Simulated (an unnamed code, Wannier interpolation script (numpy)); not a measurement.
# VRu: cost and accuracy of the Hall conductivities

Aim: repeat the whole chain for VRu with tighter settings, and see what each step buys.

Method: PBE, plane waves, spinors with spin–orbit coupling; Wannier interpolation on the unnamed code's states.

## 1. Starting point

The structure is cubic, space group Pm-3m (No. 221). The conventional cell has a = 2.990 Å, b = 2.990 Å, c = 2.990 Å, α = 90.00°, β = 90.00°, γ = 90.00°. Nearest to V lie 8 Ru at 2.59 Å. Nearest to Ru lie 8 V at 2.59 Å. Farther neighbours are not listed.

The cell is taken from the Crystallography Open Database. 

## 2. The state with spin–orbit coupling, the unnamed code

Anomalous and spin Hall currents need spin–orbit coupling here, so the states are spinors from the start. The run fixes the density and the energy scale for the windows of the Wannier step. With the coupling on, the direction of the moments lowers the symmetry and decides which components may be finite. A path through the zone is solved too, as a test for the model.

Starting order: parallel moments, majority spin along (0.00, 0.00, 1.00).

input.yaml

```yaml
crystal:
  lattice:
    - [2.99, 0.0, 0.0]
    - [0.0, 2.99, 0.0]
    - [0.0, 0.0, 2.99]
  atoms:
    - { symbol: V, position: [0.5, 0.5, 0.5], spin: 1.5, spin_axis: [0.0, 0.0, 1.0] }
    - { symbol: Ru, position: [0.0, 0.0, 0.0], spin: 1.5, spin_axis: [0.0, 0.0, 1.0] }
kpoints:
  mp_grid: { grid: [6, 6, 6] }
  band_path:
    path:
      - [0.0, 0.0, 0.0]
      - [0.0, 0.5, 0.0]
      - [0.5, 0.5, 0.0]
      - [0.0, 0.0, 0.0]
      - [0.5, 0.5, 0.5]
      - [0.0, 0.5, 0.0]
    npoints: 15
scf:
  occupations: { method: fermi_dirac, width: 0.05 }
  n_extra_bands: 25
  max_iter: 120
hamiltonian:
  xc: pbe
  pseudopotentials: { kind: nc_fr }
magnetization:
  noncollinear: true
  spin_orbit: true
basis:
  ecutwfc: 800.0
output:
  write_bands: true
  eigenvalues: true
checkpoint:
  write: ck
```

Started as:

```
$ dft run input.yaml --threads 2 --pin off --max-ram 5120MiB --backend cpu --events-out ev --progress --plain --runs-dir out
```

Numbers of over 12 decimals in the logs are rounded to 6 here.

The log of the run:

```text
Warning: basis.ecutwfc = 800 eV is below the records' recommended 1142.878222 eV, and the density's cutoff is lower with it unless basis.ecutrho_ratio is high enough to keep the records' density cutoff: compare with a run at a higher cutoff
scf.n_extra_bands = 25 over 29 filled bands (N_el = 29.0): the run solves 54 bands
Engine: dft, aarch64-unknown-linux-gnu
Pseudopotentials: kind: nc_fr
[...]
k-point 0: bands = [... 25 lower, 19.0555, 19.1634, 19.1949, 21.7596, 21.7598, 21.9829, 21.9833, 23.2748, ... 21 higher]
  k-point 1: bands = [... 25 lower, 19.0498, 19.2543, 19.3303, 21.2655, 21.4870, 21.9510, 22.1704, 22.4373, ... 21 higher]
  k-point 2: bands = [... 25 lower, 18.9524, 19.7869, 19.8369, 20.0992, 20.3249, 21.1674, 21.2495, 21.5477, ... 21 higher]
  k-point 39: bands = [... 25 lower, 19.1481, 19.2055, 19.2511, 21.4590, 21.4590, 21.4640, 21.4641, 22.6895, ... 21 higher]
[key lines of the parts left out:]
SCF converged after 20 iterations
Magnetization: |M| = 0.4008 μB,  M = (-0.0000, -0.0000, +0.4008) μB
Free energy (F): -4758.588639 eV
Fermi energy:    21.208755 eV
```

Elapsed: 98 s, on 2 threads of Arm Neoverse N1, shared host; peak memory 0.48 GiB; 3.2 min of CPU time.

Read from the output:

| Property | Result |
| --- | --- |
| Fermi energy | 21.21 eV |
| magnetization | 0.4008 μB |

The largest moment ends at 0.37 μB, far under the largest typed one.

The cutoff lies under the one recommended for these potentials, to save time; total energies need not be converged at it.

## 3. Wannier functions

Hall sums need up to millions of k-points, far too many to solve directly. Wannier functions carry the Hamiltonian from a coarse mesh to any point. States in the frozen window are kept exactly on the mesh, and the wide outer window gives the s and p orbitals states to project on.

Trial orbitals: V 4s, V 4p, V 3d, Ru 5s, Ru 5p and Ru 4d (36 spinor functions). The windows are counted from the Fermi energy of the run before: outer to 44.2 eV above it, frozen to 2.0 eV.

input.yaml, the sections that differ from step 2:

```yaml
kpoints:
  mp_grid: { grid: [6, 6, 6] }
checkpoint:
  read: ck
  post_process_only: true
output:
  wannier:
    kmesh: [4, 4, 4]
    projections:
      - { species: V, l: s, shell: 4 }
      - { species: V, l: p, shell: 4 }
      - { species: V, l: d, shell: 3 }
      - { species: Ru, l: s, shell: 5 }
      - { species: Ru, l: p, shell: 5 }
      - { species: Ru, l: d, shell: 4 }
    seedname: w
    disentanglement:
      window: [12.96, 65.38]
      frozen_window: [12.96, 23.21]
      conv_tol: 1.0e-07
      mix: 1.0
    minimise: true
    conv_tol: 1.0e-05
    max_iter: 1500
    write_tb: true
    ahc: { kmesh: [16, 16, 16], sigma_tolerance_s_per_cm: 25.0 }
# crystal, scf, hamiltonian, magnetization, basis: as in step 2
```

The log of the run:

```text
[...]
V: the file doesn't list 4p, so it is added from the neutral free atom
Ru: the file doesn't list 5p, so it is added from the neutral free atom
[...]
Crystal: 2 atoms, lattice volume = 26.731 Å³
Basis set: ecut = 800 eV, 1357 PW (Γ)
Bands: 54, of which v1, the nominal top of the filled ones, is band 29 counted from 1 (28 counted from 0)
Symmetry: 8 space group operations + 8 with time reversal
[...]
k-point 2: bands = [... 25 lower, 18.9524, 19.7869, 19.8369, 20.0992, 20.3249, 21.1674, 21.2495, 21.5477, ... 21 higher]
  k-point 39: bands = [... 25 lower, 19.1481, 19.2055, 19.2511, 21.4590, 21.4590, 21.4640, 21.4641, 22.6895, ... 21 higher]
Wannier search: line search 1 of at most 1500: gauge-dependent spread (as the search counts it) 15.6827830 Å², largest recent change 6.6e0 Å² and fall left 6.7e-2 Å² against conv_tol 1.0e-5 Å², 0 stops escaped
[key lines of the parts left out:]
Magnetization: |M| = 0.4008 μB,  M = (-0.0000, -0.0000, +0.4008) μB
Free energy (F): -4758.588639 eV
Fermi energy:    21.208755 eV
```

It took 7.7 min on 2 threads; peak memory 0.73 GiB.

This step gave:

```yaml
gauge_invariant_spread: 26.08 Å²
total_spread: 31.38 Å²
line_searches_of_the_spread: 28
subspace_iterations: 48
mean_miss_of_frozen_states_between_mesh_points: 0.005571 eV
```

The run warns that some states missed the solver's threshold; the test on the path below shows whether that reached the model.

## 4. Sums over the zone

Now the model is summed over the zone. Several meshes show the convergence; the finer ones use the symmetry of the state to skip equivalent points.

A script picks the subspace from the projections, lowers the spread by a short descent, and takes spin and orbital operators from the orthonormalised projections. Pairs of states closer than 0.02 eV are damped in the spin and orbital sums (the key broadening serves the optics alone). Meshes are rounded to multiples of the Wannier mesh, and the results are averaged over the point group, which imposes its zeros and equalities. The tops of the windows are set anew from the energies on the Wannier mesh. The key l_leaves_out drops the listed p shells from the orbital operator. Vectors are given as (σ_yz, σ_zx, σ_xy). The axis is that of the majority spin, which the programs print as a positive magnetization (up less down electrons); the magnetic moment of electrons points against their spin, so papers that count along it give the other sign.

berry.in

```
seed = w
model = projections
fermi_energy = 21.20875
temperature = 200
threads = 2
electrons = 13
moments = -0.000 -0.000 0.366  0.000 -0.000 -0.012
meshes = 16 16 16  36 36 36  52 52 52
reduce_mesh = true
outer_window = 12.96 64.59
frozen_window = 12.96 23.21
subspace_iterations = 15
spread_steps = 150
start = atomic
l_leaves_out = 2 5  # p shells of the metals
broadening = 0.1
plane = -0.5 -0.0 -0.5  1 0 0  0 0 1
plane_points = 61
node_window = 0.2
node_mesh = 14
tight_binding_limit = true
bands_file = bands.tsv
path = 0 0 0  0 0.5 0  0.5 0.5 0  0 0 0  0.5 0.5 0.5  0 0.5 0
check_window = 1.5
```

Started as:

```
$ python berry.py berry.in
```

The log of the run:

```text
Wannier interpolation of Berry-phase quantities

 bands 88, functions 36, k-points 64 (4 4 4), neighbours 6
 states in the outer window: 64 to 71; frozen: 16 to 22
 subspace: Omega_I = 26.4022 A^2 after 15 iterations; least singular value of the projections 3.67e-02; spread descent 144 steps; share on the trial orbitals 0.9859
 total spread 31.9507 A^2
   n      centre (A)                     spread (A^2)
   1    0.7963    1.4953    1.4949     0.9687
   2    1.4953    0.7890    1.4949     0.9836
   3    1.4950    1.4950    0.7955     0.9697
   4    1.4951    1.4950    2.2029     0.9854
   5    2.1937    1.4951    1.4949     0.9687
   6    0.7893    1.4941    1.4950     0.9835
[...]
sums are averaged over 16 operations of the point group (8 with time reversal)
 Fermi level of the model for 13 electrons at 200 K: 21.2087 eV (-0 meV from the typed one)

 bands on the path within 1.5 eV of the Fermi level: miss against the run's own, r.m.s. 17.7 meV, largest 132 meV (1103 levels)
 model ready after 29 s

 anomalous Hall conductivity at the Fermi level (S/cm)
   mesh            T = 0: yz          zx          xy    |  T: yz          zx          xy       seconds   points summed
   16   16   16          0.0         0.0      -587.2  |         0.0         0.0      -604.9       9.8      4096
   36   36   36          0.0         0.0     -2026.1  |         0.0         0.0     -1034.3      11.5      4800
   52   52   52          0.0         0.0      -649.8  |         0.0         0.0      -765.7      29.3     12544
 mesh 16 16 16: spin Hall z:xy x:yz y:zx     179.6       6.3     143.8; orbital    3611.4    3870.3    3877.6; Nernst   0.000   0.000  -1.884
 mesh 36 36 36: spin Hall z:xy x:yz y:zx     276.3     -28.4    -142.0; orbital    3936.2    3865.7    3907.9; Nernst   0.000   0.000  -0.370
 mesh 52 52 52: spin Hall z:xy x:yz y:zx     241.6     -75.2    -133.3; orbital    3945.8    3874.4    3920.7; Nernst   0.000   0.000  -0.013
 without the off-diagonal position elements, mesh 36 36 36, at T:         0.0         0.0     -1032.4
 largest part removed by the averaging on the shifted mesh 16 16 16 (noise of model and mesh): ahc 26, shc 222, ohc 298

 at the Fermi level, T = 200 K: states below 12.998, density of states 3.143 /eV a cell
 anomalous Nernst conductivity yz zx xy (A/(m K)):     0.000     0.000    -0.013
 plasma energies xx yy zz (eV):    5.915    5.915    5.919
 spin moment of the model (muB):    0.000    0.000    0.449
 orbital moment about the atoms (muB):   0.0000   0.0000  -0.0083
 spin Hall conductivity ((hbar/e) S/cm); rows current, columns field
   x         0.0        0.0        0.0
             0.0        0.0      -75.2
             0.0      133.3        0.0
   y         0.0        0.0       75.2
             0.0        0.0        0.0
          -133.3        0.0        0.0
   z         0.0      241.6        0.0
          -241.6        0.0        0.0
             0.0        0.0        0.0
 orbital (atom-centred) Hall conductivity ((hbar/e) S/cm); rows current, columns field
   x         0.0        0.0        0.0
             0.0        0.0     3874.4
             0.0    -3920.7        0.0
   y         0.0        0.0    -3874.4
             0.0        0.0        0.0
          3920.7        0.0        0.0
   z         0.0     3945.8        0.0
         -3945.8        0.0        0.0
             0.0        0.0        0.0
[...]
curvature map on 61 x 61 points: largest |Omega| x y z (A^2)     3134.7        6.5     2541.5

 touching points of neighbouring bands within 0.2 eV: 40 found (17 s; the search isn't exhaustive)
    k (fractional)              lower band  E-EF (eV)  Chern number
  -0.4964   0.0002   0.0000       17      -0.158 line or unresolved
   0.0000   0.4843  -0.0001       17      -0.153 line or unresolved
  -0.0005  -0.1794   0.3222       16       0.194 line or unresolved
  -0.1794   0.0005   0.3222       16       0.194 line or unresolved
  -0.5000  -0.5000   0.0790        9       0.151       -1
   0.2545  -0.2206   0.0000       14       0.114 line or unresolved
  -0.1967   0.3163   0.0000       14      -0.089 line or unresolved
   0.1896  -0.3210   0.0000       14      -0.122 line or unresolved
  -0.3041   0.1720   0.0000       14      -0.106 line or unresolved
  -0.2722  -0.0005   0.2188       14       0.083 line or unresolved
  -0.1318   0.2275   0.5000       13      -0.090 line or unresolved
   0.2283  -0.1294   0.5000       13      -0.091 line or unresolved
   0.0005  -0.2722   0.2188       14       0.083 line or unresolved
   0.2142  -0.1614   0.5000       13      -0.069 line or unresolved
   0.2723  -0.0005  -0.2188       14       0.083 line or unresolved
   0.3099  -0.2014   0.0000       14      -0.058 line or unresolved
   0.0005   0.2723  -0.2187       14       0.082 line or unresolved
  -0.1923  -0.3198   0.0000       14      -0.111 line or unresolved
  -0.2015   0.3096   0.0000       14      -0.057 line or unresolved
  -0.2983  -0.1701   0.0000       14      -0.087 line or unresolved
   0.2200  -0.4122  -0.1532       13       0.000 line or unresolved
  -0.1660   0.0004   0.2789       14      -0.009       -1
  -0.4349   0.2180   0.1561       13      -0.030 line or unresolved
   0.2155   0.1592  -0.4974       13      -0.070 line or unresolved
  -0.0004  -0.1660   0.2789       14      -0.009       -1
  -0.1687   0.2096  -0.5000       13      -0.066 line or unresolved
   0.1598   0.2151  -0.4996       13      -0.070 line or unresolved
  -0.1727  -0.1001  -0.0977       13       0.180 line or unresolved
   0.0499  -0.0314  -0.5000       16      -0.132 line or unresolved
  -0.0273   0.0521  -0.5000       16      -0.133 line or unresolved
   0.3196   0.1926   0.0000       14      -0.110 line or unresolved
   0.2015   0.3097   0.0000       14      -0.057 line or unresolved
   0.2098   0.4979  -0.1688       13      -0.064 line or unresolved
  -0.4979   0.2099  -0.1686       13      -0.064 line or unresolved
   0.2723   0.0010   0.2188       14       0.082 line or unresolved
  -0.0010   0.2723   0.2188       14       0.082 line or unresolved
  -0.2142  -0.2828   0.0000       14       0.048 line or unresolved
  -0.3137  -0.1988   0.0000       14      -0.076 line or unresolved
   0.2238  -0.2584   0.0000       14       0.117 line or unresolved
  -0.2558   0.2237   0.0000       14       0.119 line or unresolved

 done after 112 s
```

Wall time 1.9 min (2 threads); peak memory 0.33 GiB.

The model follows the run's bands within 1.5 eV of the Fermi energy to 18 meV r.m.s. and 132 meV at worst, inside the 50 and 400 meV that were set as limits.

On the meshes from coarse to fine the Hall conductivity along the spin axis at 200 K reads -605, -1034 and -766 S/cm. The last step changes it by about 35 %, so the sum is not converged.

On the meshes from coarse to fine the spin Hall component z:xy at 200 K reads 180, 276 and 242 (hbar/e) S/cm. The last step changes it by about 14 %, so the sum is not converged.

T = 200 K, mesh [52, 52, 52]. Table of anomalous Hall conductivity, xy by shift of the Fermi energy, zero at the neutral filling:

```
shift of the Fermi energy (eV)  anomalous Hall conductivity, xy (S/cm)
                         -1.50                                   -49.7
                         -1.40                                   -83.4
                         -1.30                                   -24.8
                         -1.20                                    32.2
                         -1.10                                     8.9
                         -1.00                                    10.3
                         -0.90                                     7.8
                         -0.80                                     8.3
                         -0.65                                    10.3
                         -0.55                                    80.4
                         -0.45                                     114
                         -0.35                                    87.6
                         -0.25                                    91.7
                         -0.15                                    -145
                         -0.05                                    -645
                          0.00                                    -766
                          0.05                                    -396
                          0.15                                    -868
                          0.25                                    -151
                          0.35                                     218
                          0.45                                    -559
                          0.55                                    -817
                          0.65                                    -5.8
                          0.80                                    -228
                          0.90                                   -10.6
                          1.00                                     851
                          1.10                                     103
                          1.20                                   -85.9
                          1.30                                     243
                          1.40                                    -501
                          1.50                                   -1256
```

T = 200 K, mesh [52, 52, 52]. Table of spin Hall conductivity, z:xy by shift of the Fermi energy, zero at the neutral filling:

```csv
shift of the Fermi energy (eV),"spin Hall conductivity, z:xy ((hbar/e) S/cm)"
-1.50,61.7
-1.40,75.5
-1.35,71.2
-1.25,45.5
-1.20,24.2
-1.10,-1.5
-1.00,-12.7
-0.95,-17.2
-0.85,-21.5
-0.75,-23.6
-0.70,-21.9
-0.60,-35.4
-0.55,-66.5
-0.45,-77
-0.35,-52.2
-0.30,-19.1
-0.20,100
-0.10,164
-0.05,208
0.00,242
0.05,149
0.10,128
0.20,266
0.30,190
0.35,146
0.45,423
0.55,269
0.60,436
0.70,309
0.75,285
0.85,260
0.95,197
1.00,81.9
1.10,-32.2
1.20,-51.2
1.25,-85.1
1.35,-133
1.40,-201
1.50,-271
```

## 5. SCF on spinors, the unnamed code

The chain is run anew with the cutoff, the self-consistent mesh, the Wannier mesh and the top of the frozen window raised together, so their effects aren't told apart.

Starting order: parallel moments, majority spin along (0.00, 0.00, 1.00).

input.yaml, the sections that differ from step 3:

```yaml
kpoints:
  mp_grid: { grid: [7, 7, 7] }
  band_path:
    path:
      - [0.0, 0.0, 0.0]
      - [0.0, 0.5, 0.0]
      - [0.5, 0.5, 0.0]
      - [0.0, 0.0, 0.0]
      - [0.5, 0.5, 0.5]
      - [0.0, 0.5, 0.0]
    npoints: 15
basis:
  ecutwfc: 910.0
output:
  write_bands: true
  eigenvalues: true
checkpoint:
  write: ck
# crystal, scf, hamiltonian, magnetization: as in step 3
```

Started as:

```
$ dft run input.yaml --threads 2 --pin off --max-ram 5120MiB --backend cpu --events-out ev --progress --plain --runs-dir out
```

The log of the run:

```text
[...]
Crystal: 2 atoms, lattice volume = 26.731 Å³
Basis set: ecut = 910 eV, 1743 PW (Γ)
Bands: 54, of which v1, the nominal top of the filled ones, is band 29 counted from 1 (28 counted from 0)
Symmetry: 8 space group operations + 8 with time reversal
[...]
k-points: 40 of 343 (time reversal used)
[...]
k-point 0: bands = [... 25 lower, 19.0721, 19.1700, 19.2079, 21.7191, 21.7194, 21.9763, 21.9767, 23.1853, ... 21 higher]
  k-point 1: bands = [... 25 lower, 19.0583, 19.2139, 19.2982, 21.3556, 21.6122, 21.8604, 22.1153, 22.5426, ... 21 higher]
  k-point 2: bands = [... 25 lower, 18.9907, 19.6085, 19.6901, 20.4153, 20.6781, 21.3891, 21.4789, 21.8899, ... 21 higher]
  k-point 39: bands = [... 25 lower, 19.0440, 19.0974, 19.1499, 21.5307, 21.5399, 21.5814, 21.5923, 22.5333, ... 21 higher]
[key lines of the parts left out:]
SCF converged after 21 iterations
Magnetization: |M| = 0.5052 μB,  M = (+0.0000, +0.0000, +0.5052) μB
Free energy (F): -4759.052493 eV
Fermi energy:    21.150908 eV
```

Wall time 2.1 min (2 threads); peak memory 0.53 GiB; 4.2 min of CPU time.

Numbers from this step:

- Fermi energy: 21.15 eV
- magnetization: 0.5052 μB

The largest moment ends at 0.49 μB, far under the largest typed one.

Against the run before, the free energy moves by -232 meV an atom.

(Continued in part 2 of 3.)

[Logs and program files are shortened in this print: banners, set-up blocks, solver, clock and traceback lines can be left out without a mark of their own.]

[Logs are printed without paths, hosts, clocks, repeated set-up lines and the standing remarks that a program may print on its own settings, such as how far it seeks lower states.]

[Hosts, paths, dates, database ids (printed as entryN), source tags and the programs' standing remarks are cut or masked in the printed files.]

[Where a cell is said to come from a database of computed structures, the database is the Materials Project.]

[Lattice constants of own cells that a recipe calls measured were typed without a cited source.]
